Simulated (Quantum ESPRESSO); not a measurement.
# Collinear magnetic orders of FeP with Quantum ESPRESSO, part 2 of 2

A self-consistent run ends on one state, which hangs on the start. Several orders of FeP are started in Quantum ESPRESSO and their energies compared.

Quantum ESPRESSO 7.5; PBEsol; plane waves with GBRV 1.5 PBEsol potentials, no spin-orbit coupling.

So far, absolute magnetization (μB): step 2 (run 1, typed as ferro ++++) 1.91; step 3 (run 2, typed as antiferro ++−−) 2.7.

**4. Start 3: antiferro +−+−**

Contents of pw.in:

```
&CONTROL
  calculation = 'scf'
  prefix = 'pwscf'
  outdir = './tmp'
  pseudo_dir = './pseudo'
  disk_io = 'nowf'
/
&SYSTEM
  ibrav = 0
  celldm(1) = 8
  nat = 8
  ntyp = 3
  ecutwfc = 40
  ecutrho = 280
  nbnd = 55
  occupations = 'smearing'
  smearing = 'fd'
  degauss = 0.00734986
  nspin = 2
  starting_magnetization(1) = 0.175
  starting_magnetization(2) = -0.175
  starting_magnetization(3) = 0
/
&ELECTRONS
  conv_thr = 1.6d-08
  electron_maxstep = 150
  mixing_beta = 0.3
/
ATOMIC_SPECIES
Fe1    55.8450 fe_pbesol_v1.5.uspp.F.UPF
Fe2    55.8450 fe_pbesol_v1.5.uspp.F.UPF
P      30.9738 p_pbesol_v1.5.uspp.F.UPF
CELL_PARAMETERS alat
   1.2252511760542    0.0000000000000    0.0000000000000
   0.0000000000000    0.7306153629334    0.0000000000000
   0.0000000000000    0.0000000000000    1.3683979299946
ATOMIC_POSITIONS crystal
Fe1     0.9950000000    0.7500000000    0.2000000000
Fe2     0.0050000000    0.2500000000    0.8000000000
Fe1     0.5050000000    0.2500000000    0.7000000000
Fe2     0.4950000000    0.7500000000    0.3000000000
P       0.8100000000    0.7500000000    0.5700000000
P       0.1900000000    0.2500000000    0.4300000000
P       0.6900000000    0.2500000000    0.0700000000
P       0.3100000000    0.7500000000    0.9300000000
K_POINTS automatic
8 8 8 0 0 0
```

The run is started by

```sh
$ OMP_NUM_THREADS=1 mpirun -n 4 pw.x -nk 4 -in pw.in > pw.out
```

Output:

```text
     [... lines left out ...]
Program PWSCF v.7.5 starts
     [... lines left out ...]
     number of atoms/cell      =            8
     [... lines left out ...]
     number of electrons       =        84.00
     number of Kohn-Sham states=           55
     kinetic-energy cutoff     =      40.0000  Ry
     charge density cutoff     =     280.0000  Ry
     scf convergence threshold =      1.6E-08
     [... lines left out ...]
      4 Sym. Ops. (no inversion) found ( 3 have fractional translation)
     [... lines left out ...]
     number of k points=   125  Fermi-Dirac smearing, width (Ry)=  0.0073
     [... lines left out ...]
     iteration # 17     ecut=    40.00 Ry     beta= 0.30
     [... lines left out ...]
     Magnetic moment per site  (integrated on atomic sphere of radius R)
     atom   1 (R=0.220)  charge= 14.0798  magn=  0.6858
     atom   2 (R=0.220)  charge= 14.0798  magn= -0.6858
     atom   3 (R=0.220)  charge= 14.0798  magn=  0.6858
     atom   4 (R=0.220)  charge= 14.0798  magn= -0.6858
     atom   5 (R=0.220)  charge=  2.6262  magn=  0.0008
     atom   6 (R=0.220)  charge=  2.6262  magn= -0.0008
     atom   7 (R=0.220)  charge=  2.6262  magn=  0.0008
     atom   8 (R=0.220)  charge=  2.6262  magn= -0.0008
     [... lines left out ...]
     the Fermi energy is    15.9334 ev
!    total energy              =   -1063.13074281 Ry
     estimated scf accuracy    <          6.5E-09 Ry
     smearing contrib. (-TS)   =      -0.00843263 Ry
     [... lines left out ...]
     total magnetization       =    -0.00 Bohr mag/cell
     absolute magnetization    =     3.04 Bohr mag/cell
     convergence has been achieved in  17 iterations
```

It took 3.5 min on 4 MPI ranks of Intel Xeon Platinum 8488C (Sapphire Rapids), shared host; peak memory 1.1 GiB; 14 min of CPU time.

Spin moment in the atom's sphere by atom:

```csv
atom,spin moment in the atom's sphere (μB)
Fe1,0.686
Fe2,-0.686
Fe3,0.686
Fe4,-0.686
P5,0.001
P6,-0.001
P7,0.001
P8,-0.001
```

Numbers from this step:

```
smearing term TS       : 0.1147 eV
magnetization          : 0 μB
absolute magnetization : 3.044 μB
final state            : antiferromagnetic
```

**5. Energies of the orders**

An order is kept where moments of 0.15 μB or more survive with the typed signs; meshes match where a doubled cell samples the same k points as the first cell.

Orders:

```csv
start,final state,typed order kept,energy over the lowest (meV a seeded atom),largest site moment (μB),net moment (μB a cell of the first run),mesh matched,CPU time (s)
ferro ++++,ferromagnetic,yes,12.03,0.4159,1.546,yes,857.4
antiferro ++--,antiferromagnetic,yes,3.458,0.6042,0,yes,1158
antiferro +-+-,antiferromagnetic,yes,0,0.6858,0,yes,839.5
```

**6. The lowest state again, with its states saved**

Edit pw.in of step 4 so:

```diff
@@ -5,3 +5,3 @@
   pseudo_dir = './pseudo'
-  disk_io = 'nowf'
+  disk_io = 'low'
 /
@@ -14,3 +14,3 @@
   ecutrho = 280
-  nbnd = 55
+  nbnd = 59
   occupations = 'smearing'
```

Output:

```text
     [... lines left out ...]
Program PWSCF v.7.5 starts
     [... lines left out ...]
     number of atoms/cell      =            8
     [... lines left out ...]
     number of electrons       =        84.00
     number of Kohn-Sham states=           59
     kinetic-energy cutoff     =      40.0000  Ry
     charge density cutoff     =     280.0000  Ry
     scf convergence threshold =      1.6E-08
     [... lines left out ...]
      4 Sym. Ops. (no inversion) found ( 3 have fractional translation)
     [... lines left out ...]
     number of k points=   125  Fermi-Dirac smearing, width (Ry)=  0.0073
     [... lines left out ...]
     iteration # 16     ecut=    40.00 Ry     beta= 0.30
     [... lines left out ...]
     Magnetic moment per site  (integrated on atomic sphere of radius R)
     atom   1 (R=0.220)  charge= 14.0798  magn=  0.6859
     atom   2 (R=0.220)  charge= 14.0798  magn= -0.6858
     atom   3 (R=0.220)  charge= 14.0798  magn=  0.6859
     atom   4 (R=0.220)  charge= 14.0798  magn= -0.6858
     atom   5 (R=0.220)  charge=  2.6262  magn=  0.0008
     atom   6 (R=0.220)  charge=  2.6263  magn= -0.0008
     atom   7 (R=0.220)  charge=  2.6262  magn=  0.0008
     atom   8 (R=0.220)  charge=  2.6263  magn= -0.0008
     [... lines left out ...]
     the Fermi energy is    15.9335 ev
!    total energy              =   -1063.13074280 Ry
     estimated scf accuracy    <       0.00000001 Ry
     smearing contrib. (-TS)   =      -0.00843167 Ry
     [... lines left out ...]
     total magnetization       =     0.00 Bohr mag/cell
     absolute magnetization    =     3.04 Bohr mag/cell
     convergence has been achieved in  16 iterations
```

The job ended after 3.5 min (4 MPI ranks; peak memory 1.1 GiB).

Read from the output:

| Property | Result |
| --- | --- |
| smearing term TS | 0.1147 eV |
| magnetization | 0 μB |
| absolute magnetization | 3.044 μB |
| final state | antiferromagnetic |
| largest moment | 0.6859 μB |

**7. Löwdin moments**

projwfc.x projects the saved states on orthogonalised atomic orbitals of the pseudopotential files.

Output:

```text
[banner, memory and clock lines left out]
Program PROJWFC v.7.5 starts

     [... lines left out ...]
     IMPORTANT: XC functional enforced from input :
     Exchange-correlation= PBESOL
                           (   1   4  10   8   0   0   0)
     Any further DFT definition will be discarded
     Please, verify this is what you really want

     G-vector sticks info

     Check: negative core charge=   -0.000036

     Gaussian broadening (read from input): ngauss,degauss=   0    0.010000

     Calling projwave ....

  Problem Sizes
  natomwfc =           68
  nbnd     =           59
  nkstot   =          250
  npwx     =         2720
  nkb      =          144

     Atomic states used for projection
     (read from pseudopotential files):

     state #   1: atom   1 (Fe1), wfc  1 (l=0 m= 1)
     state #   2: atom   1 (Fe1), wfc  2 (l=1 m= 1)
     state #   3: atom   1 (Fe1), wfc  2 (l=1 m= 2)
     state #   4: atom   1 (Fe1), wfc  2 (l=1 m= 3)
     state #   5: atom   1 (Fe1), wfc  3 (l=2 m= 1)
     state #   6: atom   1 (Fe1), wfc  3 (l=2 m= 2)
     state #   7: atom   1 (Fe1), wfc  3 (l=2 m= 3)
     state #   8: atom   1 (Fe1), wfc  3 (l=2 m= 4)
     state #   9: atom   1 (Fe1), wfc  3 (l=2 m= 5)
     state #  10: atom   1 (Fe1), wfc  4 (l=0 m= 1)
     state #  11: atom   1 (Fe1), wfc  5 (l=1 m= 1)
     state #  12: atom   1 (Fe1), wfc  5 (l=1 m= 2)
     state #  13: atom   1 (Fe1), wfc  5 (l=1 m= 3)
     state #  14: atom   2 (Fe2), wfc  1 (l=0 m= 1)
[...]
state #  41: atom   4 (Fe2), wfc  2 (l=1 m= 1)
     state #  42: atom   4 (Fe2), wfc  2 (l=1 m= 2)
     state #  43: atom   4 (Fe2), wfc  2 (l=1 m= 3)
     state #  44: atom   4 (Fe2), wfc  3 (l=2 m= 1)
     state #  45: atom   4 (Fe2), wfc  3 (l=2 m= 2)
     state #  46: atom   4 (Fe2), wfc  3 (l=2 m= 3)
     state #  47: atom   4 (Fe2), wfc  3 (l=2 m= 4)
     state #  48: atom   4 (Fe2), wfc  3 (l=2 m= 5)
     state #  49: atom   4 (Fe2), wfc  4 (l=0 m= 1)
     state #  50: atom   4 (Fe2), wfc  5 (l=1 m= 1)
     state #  51: atom   4 (Fe2), wfc  5 (l=1 m= 2)
     state #  52: atom   4 (Fe2), wfc  5 (l=1 m= 3)
     state #  53: atom   5 (P  ), wfc  1 (l=0 m= 1)
     state #  54: atom   5 (P  ), wfc  2 (l=1 m= 1)
     state #  55: atom   5 (P  ), wfc  2 (l=1 m= 2)
     state #  56: atom   5 (P  ), wfc  2 (l=1 m= 3)
     state #  57: atom   6 (P  ), wfc  1 (l=0 m= 1)
     state #  58: atom   6 (P  ), wfc  2 (l=1 m= 1)
     state #  59: atom   6 (P  ), wfc  2 (l=1 m= 2)
     state #  60: atom   6 (P  ), wfc  2 (l=1 m= 3)
     state #  61: atom   7 (P  ), wfc  1 (l=0 m= 1)
     state #  62: atom   7 (P  ), wfc  2 (l=1 m= 1)
     state #  63: atom   7 (P  ), wfc  2 (l=1 m= 2)
     state #  64: atom   7 (P  ), wfc  2 (l=1 m= 3)
     state #  65: atom   8 (P  ), wfc  1 (l=0 m= 1)
     state #  66: atom   8 (P  ), wfc  2 (l=1 m= 1)
     state #  67: atom   8 (P  ), wfc  2 (l=1 m= 2)
     state #  68: atom   8 (P  ), wfc  2 (l=1 m= 3)

 [... projections of the bands left out ...]

Lowdin Charges:

     Atom #   1: total charge =  16.6148, s =  2.4263, p =  7.4764, d =  6.7122,
                 spin up      =   8.6795, s =  1.2190,
                 spin up      =   8.6795, p =  3.7448, pz=  1.2594, px=  1.2550, py=  1.2304,
                 spin up      =   8.6795, d =  3.7157, dz2=  0.7575, dxz=  0.7464, dyz=  0.6976, dx2-y2=  0.7493, dxy=  0.7649,
                 spin down    =   7.9353, s =  1.2072,
                 spin down    =   7.9353, p =  3.7315, pz=  1.2550, px=  1.2479, py=  1.2286,
                 spin down    =   7.9353, d =  2.9965, dz2=  0.5752, dxz=  0.6786, dyz=  0.6148, dx2-y2=  0.4352, dxy=  0.6926,
                 polarization =   0.7443, s =  0.0118, p =  0.0133, d =  0.7192,
     Atom #   2: total charge =  16.6148, s =  2.4262, p =  7.4763, d =  6.7122,
                 spin up      =   7.9353, s =  1.2072,
                 spin up      =   7.9353, p =  3.7315, pz=  1.2550, px=  1.2479, py=  1.2286,
                 spin up      =   7.9353, d =  2.9966, dz2=  0.5752, dxz=  0.6787, dyz=  0.6148, dx2-y2=  0.4352, dxy=  0.6926,
                 spin down    =   8.6795, s =  1.2190,
                 spin down    =   8.6795, p =  3.7448, pz=  1.2594, px=  1.2550, py=  1.2304,
                 spin down    =   8.6795, d =  3.7156, dz2=  0.7575, dxz=  0.7464, dyz=  0.6976, dx2-y2=  0.7493, dxy=  0.7649,
                 polarization =  -0.7441, s = -0.0118, p = -0.0133, d = -0.7191,
     Atom #   3: total charge =  16.6148, s =  2.4263, p =  7.4764, d =  6.7122,
                 spin up      =   8.6795, s =  1.2190,
                 spin up      =   8.6795, p =  3.7448, pz=  1.2594, px=  1.2550, py=  1.2304,
                 spin up      =   8.6795, d =  3.7157, dz2=  0.7575, dxz=  0.7464, dyz=  0.6976, dx2-y2=  0.7493, dxy=  0.7649,
                 spin down    =   7.9353, s =  1.2072,
                 spin down    =   7.9353, p =  3.7315, pz=  1.2550, px=  1.2479, py=  1.2286,
                 spin down    =   7.9353, d =  2.9965, dz2=  0.5752, dxz=  0.6786, dyz=  0.6148, dx2-y2=  0.4352, dxy=  0.6926,
                 polarization =   0.7443, s =  0.0118, p =  0.0133, d =  0.7192,
     Atom #   4: total charge =  16.6148, s =  2.4262, p =  7.4763, d =  6.7122,
                 spin up      =   7.9353, s =  1.2072,
                 spin up      =   7.9353, p =  3.7315, pz=  1.2550, px=  1.2479, py=  1.2286,
                 spin up      =   7.9353, d =  2.9966, dz2=  0.5752, dxz=  0.6787, dyz=  0.6148, dx2-y2=  0.4352, dxy=  0.6926,
                 spin down    =   8.6795, s =  1.2190,
                 spin down    =   8.6795, p =  3.7448, pz=  1.2594, px=  1.2550, py=  1.2304,
                 spin down    =   8.6795, d =  3.7156, dz2=  0.7575, dxz=  0.7464, dyz=  0.6976, dx2-y2=  0.7493, dxy=  0.7649,
                 polarization =  -0.7441, s = -0.0118, p = -0.0133, d = -0.7191,
     Atom #   5: total charge =   4.1479, s =  1.1855, p =  2.9624, d =  0.0000,
                 spin up      =   2.0746, s =  0.5937,
                 spin up      =   2.0746, p =  1.4809, pz=  0.5053, px=  0.4911, py=  0.4845,
                 spin up      =   2.0746, d =  0.0000, dz2=  0.0000, dxz=  0.0000, dyz=  0.0000, dx2-y2=  0.0000, dxy=  0.0000,
                 spin down    =   2.0733, s =  0.5918,
                 spin down    =   2.0733, p =  1.4815, pz=  0.5036, px=  0.4889, py=  0.4890,
                 spin down    =   2.0733, d =  0.0000, dz2=  0.0000, dxz=  0.0000, dyz=  0.0000, dx2-y2=  0.0000, dxy=  0.0000,
                 polarization =   0.0013, s =  0.0019, p = -0.0006, d =  0.0000,
     Atom #   6: total charge =   4.1479, s =  1.1855, p =  2.9624, d =  0.0000,
                 spin up      =   2.0733, s =  0.5918,
                 spin up      =   2.0733, p =  1.4815, pz=  0.5036, px=  0.4889, py=  0.4890,
                 spin up      =   2.0733, d =  0.0000, dz2=  0.0000, dxz=  0.0000, dyz=  0.0000, dx2-y2=  0.0000, dxy=  0.0000,
                 spin down    =   2.0746, s =  0.5937,
                 spin down    =   2.0746, p =  1.4809, pz=  0.5053, px=  0.4911, py=  0.4845,
                 spin down    =   2.0746, d =  0.0000, dz2=  0.0000, dxz=  0.0000, dyz=  0.0000, dx2-y2=  0.0000, dxy=  0.0000,
                 polarization =  -0.0014, s = -0.0019, p =  0.0006, d =  0.0000,
     Atom #   7: total charge =   4.1479, s =  1.1855, p =  2.9624, d =  0.0000,
                 spin up      =   2.0746, s =  0.5937,
                 spin up      =   2.0746, p =  1.4809, pz=  0.5053, px=  0.4911, py=  0.4845,
                 spin up      =   2.0746, d =  0.0000, dz2=  0.0000, dxz=  0.0000, dyz=  0.0000, dx2-y2=  0.0000, dxy=  0.0000,
                 spin down    =   2.0733, s =  0.5918,
                 spin down    =   2.0733, p =  1.4815, pz=  0.5036, px=  0.4889, py=  0.4890,
                 spin down    =   2.0733, d =  0.0000, dz2=  0.0000, dxz=  0.0000, dyz=  0.0000, dx2-y2=  0.0000, dxy=  0.0000,
                 polarization =   0.0013, s =  0.0019, p = -0.0006, d =  0.0000,
     Atom #   8: total charge =   4.1479, s =  1.1855, p =  2.9624, d =  0.0000,
                 spin up      =   2.0733, s =  0.5918,
                 spin up      =   2.0733, p =  1.4815, pz=  0.5036, px=  0.4889, py=  0.4890,
                 spin up      =   2.0733, d =  0.0000, dz2=  0.0000, dxz=  0.0000, dyz=  0.0000, dx2-y2=  0.0000, dxy=  0.0000,
                 spin down    =   2.0746, s =  0.5937,
                 spin down    =   2.0746, p =  1.4809, pz=  0.5053, px=  0.4911, py=  0.4845,
                 spin down    =   2.0746, d =  0.0000, dz2=  0.0000, dxz=  0.0000, dyz=  0.0000, dx2-y2=  0.0000, dxy=  0.0000,
                 polarization =  -0.0014, s = -0.0019, p =  0.0006, d =  0.0000,
     Spilling Parameter:   0.0113
```

It took 6.5 s on 4 MPI ranks; peak memory 0.46 GiB.

```csv
atom,moment in the sphere (μB),Löwdin moment (μB),Löwdin charge (e)
Fe1,0.686,0.744,16.615
Fe2,-0.686,-0.744,16.615
Fe3,0.686,0.744,16.615
Fe4,-0.686,-0.744,16.615
P5,0.001,0.001,4.148
P6,-0.001,-0.001,4.148
P7,0.001,0.001,4.148
P8,-0.001,-0.001,4.148
```

**8. Summary of results**

```json
{
 "lowest state found": "antiferromagnetic (from antiferro +-+-)",
 "largest site moment": "0.686 μB",
 "next state with moments": "antiferromagnetic, 3.46 meV a seeded atom higher"
}
```

What this shows: The smearing terms TS of the orders run from 29 to 42 meV a seeded atom, so the differences would change at a smaller width: an order with a larger TS is lowered more by the smearing. The largest moment reads 0.69 μB in the sphere and 0.74 μB by Löwdin projection; a site moment hangs on how space is shared out. Only these 3 starts were compared; other wavevectors, canted and longer-period orders were not. A computed site moment is spin alone and hangs on the region that is counted: the program's spheres do not touch and miss the tail of the moment. Measured moments hold any orbital part as well, and belong to the order of the sample, which need not be the order of this run. Energies are free energies at an electronic temperature of 1160 K, which lowers moments and differences where the moments are itinerant.

Computed beside measured:

```
        quantity  measured   in the sphere          Löwdin
moment (Fe) (μB)       0.4  0.69 (+71.4 %)  0.74 (+86.1 %)
```

Measured values from arxiv:2201.10358 (2022).

**Verdict.** For the moment, of the levels listed nearest comes in the sphere (+71.4 %) and farthest Löwdin (+86.1 %). No cell relaxation is part of this session.

[Logs and program files are shortened in this print: banners, set-up blocks, solver, clock and traceback lines can be left out without a mark of their own.]

[Logs are printed without paths, hosts, clocks, repeated set-up lines and the standing remarks that a program may print on its own settings, such as how far it seeks lower states.]

[Hosts, paths, dates, database ids (printed as entryN), source tags and the programs' standing remarks are cut or masked in the printed files.]

[Where a cell is said to come from a database of computed structures, the database is the Materials Project.]
